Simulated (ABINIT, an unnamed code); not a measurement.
# How the form of the self-energy moves the gap of LiTaO3 (R3c), part 2 of 2

Aim: compare treatments of exchange, screening and correlation for the gap of LiTaO3 (R3c).

ABINIT 10.8.3; LDA and many-body steps on it, plane waves. Known limits of the many-body steps: not at the basis limit; no spin-orbit coupling.

So far. Step 5 (G0W0, Hybertsen-Louie plasmon pole): Against G0W0 in ABINIT (4×4×4 mesh, 232 bands, screening to 141.5 eV, Godby-Needs plasmon pole), the gap moves by +0.406 eV. Step 6 (G0W0, Engel-Farid plasmon pole): Against G0W0 in ABINIT (4×4×4 mesh, 232 bands, screening to 141.5 eV, Godby-Needs plasmon pole), the gap moves by +0.051 eV.

### Step 7. One-shot Hartree-Fock

This step: one-shot Hartree-Fock on LDA, plane waves, norm-conserving pseudopotentials.

run.abi reads:

```
acell 3*1.0 Angstrom
rprim 
  2.576999999999 1.487831643701 4.594333333300
  -2.576999999999 1.487831643701 4.594333333300
  -0.000000000000 -2.975663287402 4.594333333300
ntypat 3
znucl 3 73 8
natom 10
typat 1 1 2 2 3 3 3 3 3 3
xred 
  0.280800000000 0.280800000000 0.280800000000
  0.780800000000 0.780800000000 0.780800000000
  0.000900000000 0.000900000000 0.000900000000
  0.500900000000 0.500900000000 0.500900000000
  0.119270000000 0.363700000000 0.726430000000
  0.726430000000 0.119270000000 0.363700000000
  0.363700000000 0.726430000000 0.119270000000
  0.226430000000 0.863700000000 0.619270000000
  0.863700000000 0.619270000000 0.226430000000
  0.619270000000 0.226430000000 0.863700000000
pp_dirpath "pseudos"
pseudos "Li.upf, Ta.upf, O.upf"
ecut 36
ngkpt 4 4 4
nshiftk 1
shiftk 0 0 0
kptopt 1
chksymbreak 0
istwfk *1
occopt 1
irdwfk 1
optdriver 4
nband 38
gwcalctyp 5
ecutsigx 36
symsigma 1
nkptgw 1
kptgw 
  0.0000000000 0.0000000000 0.0000000000
bdgw 
  33 36
ixc_sigma 40
fftgw 31
indata_prefix "in"
outdata_prefix "out"
tmpdata_prefix "tmp"
```

Run with:

```console
$ OMP_NUM_THREADS=1 mpirun -n 16 abinit run.abi > log
```

Numbers of over 12 decimals in the logs are rounded to 6 here.

The log of the run:

```text
.Version 10.8.3 of ABINIT. v10.8.2 released Aug 2026.

 Symmetries : space group R3 c (#161); Bravais hR (rhombohedral)
[... echo of the input left out ...]
== DATASET  1 ==================================================================
-   mpi_nproc: 16, omp_nthreads: 1 (-1 if OMP is not activated)

--- !DatasetInfo
iteration_state: {dtset: 1, }
dimensions: {natom: 10, nkpt: 13, mband: 38, nsppol: 1, nspinor: 1, nspden: 1, mpw: 7373, }
cutoff_energies: {ecut:  36.0, pawecutdg:  -1.0, }
[...]
34   3.889 -19.694 -24.906   0.000   1.000   0.000 -24.906  -5.212  -1.323
       35   7.706 -15.964  -9.978   0.000   1.000   0.000  -9.978   5.985  13.691
       36   7.706 -15.964  -9.978   0.000   1.000   0.000  -9.978   5.985  13.691

== END DATASET(S) ==============================================================
================================================================================

 -outvars: echo values of variables after computation  --------
           etotal      0.0000000000E+00
            nband          38
             nkpt          13
          spgroup         161
 [... the other variables as echoed above ...]

 Calculation completed.
```

Numbers from this step:

```
quasiparticle gap on the points computed              : 15.01 eV
starting gap on the mesh                              : 3.817 eV
k of the valence top                                  : 0, 0, 0
k of the conduction bottom                            : 0, 0, 0
least direct quasiparticle gap on the computed points : 15.01 eV
```

Against G0W0 in ABINIT (4×4×4 mesh, 232 bands, screening to 141.5 eV, Godby-Needs plasmon pole), the gap moves by +9.294 eV.

### Step 8. Screening, 4×4×4 mesh, 232 bands, screening to 141.5 eV

This step: RPA screening on LDA, plane waves, norm-conserving pseudopotentials.

run.abi, as its differences from that of step 7:

```diff
@@ -31,14 +31,14 @@
 irdwfk 1
-optdriver 4
-nband 38
-gwcalctyp 5
-ecutsigx 36
-symsigma 1
-nkptgw 1
-kptgw 
-  0.0000000000 0.0000000000 0.0000000000
-bdgw 
-  33 36
-ixc_sigma 40
-fftgw 31
+optdriver 3
+nband 232
+ecuteps 5.2
+inclvkb 2
+awtr 1
+symchi 1
+gwcalctyp 2
+nfreqre 16
+freqremax 40 eV
+nfreqim 8
+spmeth 1
+nomegasf 120
 indata_prefix "in"
```

The log of the run:

```text
.Version 10.8.3 of ABINIT. v10.8.2 released Aug 2026.

 Symmetries : space group R3 c (#161); Bravais hR (rhombohedral)
[... echo of the input left out ...]
== DATASET  1 ==================================================================
-   mpi_nproc: 16, omp_nthreads: 1 (-1 if OMP is not activated)

--- !DatasetInfo
iteration_state: {dtset: 1, }
dimensions: {natom: 10, nkpt: 13, mband: 232, nsppol: 1, nspinor: 1, nspden: 1, mpw: 7373, }
cutoff_energies: {ecut:  36.0, pawecutdg:  -1.0, }
electrons: {nelect:   6.80000000E+01, charge:   0.00000000E+00, occopt:   1.00000000E+00, tsmear:   1.00000000E-02, }

 SCREENING: Calculation of the susceptibility and dielectric matrices

 Based on a program developped by R.W. Godby, V. Olevano, G. Onida, and L. Reining.
 Incorporated in ABINIT by V. Olevano, G.-M. Rignanese, and M. Torrent.
.Using double precision arithmetic ; gwpc =  8

[... cell and pseudopotentials left out ...]
--------------------------------------------------------------------------------

 ==== K-mesh for the wavefunctions ====
 Number of points in the irreducible wedge :    13
[... list of points left out ...]
 Together with  6 symmetry operations and time-reversal symmetry
 yields    64 points in the full Brillouin Zone.

 ==== Q-mesh for the screening function ====
 Number of points in the irreducible wedge :    13
[... list of points left out ...]
 Together with  6 symmetry operations and time-reversal symmetry
 yields    64 points in the full Brillouin Zone.

 setmesh: FFT mesh size selected  =    40x   40x   40
          total number of points  =        64000

 vcoul_init : cutoff-mode = AUXILIARY_FUNCTION
 q-points for optical limit:   1
     1)      0.000010    0.000020    0.000030

- screening: taking advantage of time-reversal symmetry
- Maximum band index for partially occupied states nbvw = 34
- Remaining bands to be divided among processors   nbcw = 198
- Number of bands treated by each node ~12

 Number of electrons calculated from density =   68.0000; Expected =   68.0000
 average of density, n =  0.095339
 r_s =    1.3579
 omega_plasma =   29.7845 [eV]

 calculating chi0 at frequencies [eV] :
  1    0.000000E+00    0.000000E+00
  2    2.666667E+00    0.000000E+00
  3    5.333333E+00    0.000000E+00
[...]
23    0.000000E+00    7.585602E+01
 24    0.000000E+00    1.068061E+02

--------------------------------------------------------------------------------
  q-point number  1        q = ( 0.000000, 0.000000, 0.000000) [r.l.u.]
--------------------------------------------------------------------------------
[... chi0 elements left out ...]
  [... further frequencies ...]

 No. of calculated frequencies >  15, stop printing
 For q-point:  0.000010 0.000020 0.000030
  dielectric constant =   4.9693
  dielectric constant without local fields =   5.4027

  Average fulfillment of the sum rule on Im[epsilon] for q-point    1 :     73.04  [%]
[... wings left out ...]
  q-point number  2        q = ( 0.250000, 0.000000, 0.000000) [r.l.u.]
--------------------------------------------------------------------------------
[... chi0 elements left out ...]
  [... further frequencies ...]

 No. of calculated frequencies >  15, stop printing
  Average fulfillment of the sum rule on Im[epsilon] for q-point    2 :     81.48  [%]

 [... 11 further q-points ...]
```

This step gave:

```yaml
eps_infinity_with_local_fields_on_this_mesh_along_the_program_s_q_direction: 4.969
the_same_without_local_fields: 5.403
plasma_frequency: 29.78 eV
plane_waves_in_the_screening_matrix: 405
```

### Step 9. G0W0, contour deformation

This step: G0W0 on LDA, plane waves, norm-conserving pseudopotentials.

run.abi, as its differences from that of step 8:

```diff
@@ -31,14 +31,15 @@
 irdwfk 1
-optdriver 3
+optdriver 4
 nband 232
+gwcalctyp 2
+ecutsigx 36
+symsigma 1
+nkptgw 1
+kptgw 
+  0.0000000000 0.0000000000 0.0000000000
+bdgw 
+  33 36
 ecuteps 5.2
-inclvkb 2
-awtr 1
-symchi 1
-gwcalctyp 2
-nfreqre 16
-freqremax 40 eV
-nfreqim 8
-spmeth 1
-nomegasf 120
+irdscr 1
+gwmem 01
 indata_prefix "in"
```

The log of the run:

```text
.Version 10.8.3 of ABINIT. v10.8.2 released Aug 2026.

 Symmetries : space group R3 c (#161); Bravais hR (rhombohedral)
[... echo of the input left out ...]
== DATASET  1 ==================================================================
-   mpi_nproc: 16, omp_nthreads: 1 (-1 if OMP is not activated)

--- !DatasetInfo
iteration_state: {dtset: 1, }
dimensions: {natom: 10, nkpt: 13, mband: 232, nsppol: 1, nspinor: 1, nspden: 1, mpw: 7373, }
cutoff_energies: {ecut:  36.0, pawecutdg:  -1.0, }
[...]
34   3.889 -19.694 -24.906   4.589   0.743  -0.346 -20.157  -0.463   3.426
[...]
36   7.706 -15.964  -9.978  -4.203   0.794  -0.259 -14.548   1.416   9.122
       36   0.000   0.000   0.000   0.000   0.000   0.000   0.000   0.000   0.000

== END DATASET(S) ==============================================================
================================================================================

 -outvars: echo values of variables after computation  --------
           etotal      0.0000000000E+00
            nband         232
             nkpt          13
          spgroup         161
 [... the other variables as echoed above ...]

 Calculation completed.
```

This step gave:

```
G0W0 gap on the points computed              : 5.696 eV
starting gap on the mesh                     : 3.817 eV
k of the valence top                         : 0, 0, 0
k of the conduction bottom                   : 0, 0, 0
least direct G0W0 gap on the computed points : 5.696 eV
```

Against G0W0 in ABINIT (4×4×4 mesh, 232 bands, screening to 141.5 eV, Godby-Needs plasmon pole), the gap moves by −0.024 eV.

### Step 10. The runs together

| run | mesh | bands | screening cutoff (eV) | DFT gap (eV) | gap on the mesh (eV) | direct (eV) | ε∞ used |
| --- | --- | --- | --- | --- | --- | --- | --- |
| G0W0, Godby-Needs plasmon pole | 4×4×4 | 232 | 141.5 | 3.817 | 5.720 | 5.720 | 4.92 |
| G0W0, Hybertsen-Louie plasmon pole | 4×4×4 | 232 | 141.5 | 3.817 | 6.126 | 6.126 | 4.92 |
| G0W0, Engel-Farid plasmon pole | 4×4×4 | 232 | 141.5 | 3.817 | 5.771 | 5.771 | 4.92 |
| one-shot Hartree-Fock | 4×4×4 | - | - | 3.817 | 15.014 | 15.014 | - |
| G0W0, contour deformation | 4×4×4 | 232 | 141.5 | 3.817 | 5.696 | 5.696 | 4.97 |

### Step 11. What came out

```
G0W0, Godby-Needs plasmon pole     : 5.720 eV
G0W0, Hybertsen-Louie plasmon pole : 6.126 eV
G0W0, Engel-Farid plasmon pole     : 5.771 eV
one-shot Hartree-Fock              : 15.014 eV
G0W0, contour deformation          : 5.696 eV
known limits                       : not at the basis limit; no spin-orbit coupling
```

G0W0, Hybertsen-Louie plasmon pole: +0.406 eV against G0W0, Godby-Needs plasmon pole. G0W0, Engel-Farid plasmon pole: +0.051 eV against G0W0, Godby-Needs plasmon pole. One-shot Hartree-Fock: +9.294 eV against G0W0, Godby-Needs plasmon pole. G0W0, contour deformation: −0.024 eV against G0W0, Godby-Needs plasmon pole. Bare exchange alone opens the gap to 15.01 eV; against G0W0, correlation takes back 9.29 eV. Bands and cutoff are finite, so the gap is not at the basis limit. The miss can reach some tenths of an eV and take either sign; the mesh is an error of its own. In the G0W0 runs levels were corrected at 1 k point alone, so a gap called «on the mesh» is the least over those, and an edge elsewhere would be missed. The many-body steps are scalar-relativistic: spin-orbit coupling is not in them.

[Paths, hosts, dates, memory and timing lines, banners, echoed tables and standing remarks are left out of the program output.]

[Logs are printed without paths, hosts, clocks, repeated set-up lines and the standing remarks that a program may print on its own settings, such as how far it seeks lower states.]

[Runs of the session that timed out or met a known fault of the program may be left out.]

[Hosts, paths, dates, database ids (printed as entryN), source tags and the programs' standing remarks are cut or masked in the printed files.]

[G0W0 gaps are taken among the corrected bands and points alone; a level outside them can change the order at an edge.]

[Where the unnamed code stands beside ABINIT at settings called matched, ABINIT's density can come from a denser mesh and the files from another edition; pairs whose starting gaps differed by over 0.03 eV were left out, so agreement reads better than it is.]
